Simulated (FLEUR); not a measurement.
Entries from a set of simulations; values are calculated unless marked as measured.

```
! title: Collinear magnetic orders of Fe2B with FLEUR
! method: PBE; all-electron FLAPW, Dirac cores, scalar-relativistic bands (and 1 further level or step)
! program: FLEUR MaX-R8.1
! settings of one run: kmax 4 1/bohr, gmax 12 1/bohr, muffin tin radii Fe: 2.05, B: 1.95 bohr, lmax Fe: [8, 6], B: [8, 6], hist occupations, smearing width 0.1 eV, mixer Anderson, mixing 0.05, max iterations 90, stop 2.00e-5 me/bohr³, collinear spin, 12×12×12 k-mesh, mesh matched on, starting moments 2.8 2.8 2.8 2.8 0 0 μB
! cost: 4 runs, 74 min in all on 4 MPI ranks of Intel Xeon 6975P-C (Granite Rapids), shared host (the runs of this entry)
! notes: The database entry behind the starting cell differs from later determinations by our own check (0.1 to 0.3 % short, probably kX units). The run is spin-polarised, with a total moment of 7.48 μB a cell. Only 3 starts were tried; other patterns of signs, canted and longer-period orders were not.
! lowest state found: ferromagnetic (initial ferro ++++)
! largest site spin moment: 1.96 μB
! next finished state: antiferromagnetic, 149 meV a seeded atom higher
! orbital moment on the atom of largest spin, along its spin (spin–orbit run): 0.0424 μB
CELL_PARAMETERS angstrom
-2.54950 2.54950 2.12000
2.54950 -2.54950 2.12000
2.54950 2.54950 -2.12000
ATOMIC_POSITIONS crystal
Fe 0.16700 0.66700 0.83400
Fe 0.33300 0.16700 0.50000
Fe 0.83300 0.33300 0.16600
Fe 0.66700 0.83300 0.50000
B 0.75000 0.75000 0.00000
B 0.25000 0.25000 0.00000
```

[Logs and program files are shortened in this print: banners, set-up blocks, solver, clock and traceback lines can be left out without a mark of their own.]

[Logs are printed without paths, hosts, clocks, repeated set-up lines and the standing remarks that a program may print on its own settings, such as how far it seeks lower states.]

[Hosts, paths, dates, database ids (printed as entryN), source tags and the programs' standing remarks are cut or masked in the printed files.]

[Where a cell is said to come from a database of computed structures, the database is the Materials Project.]
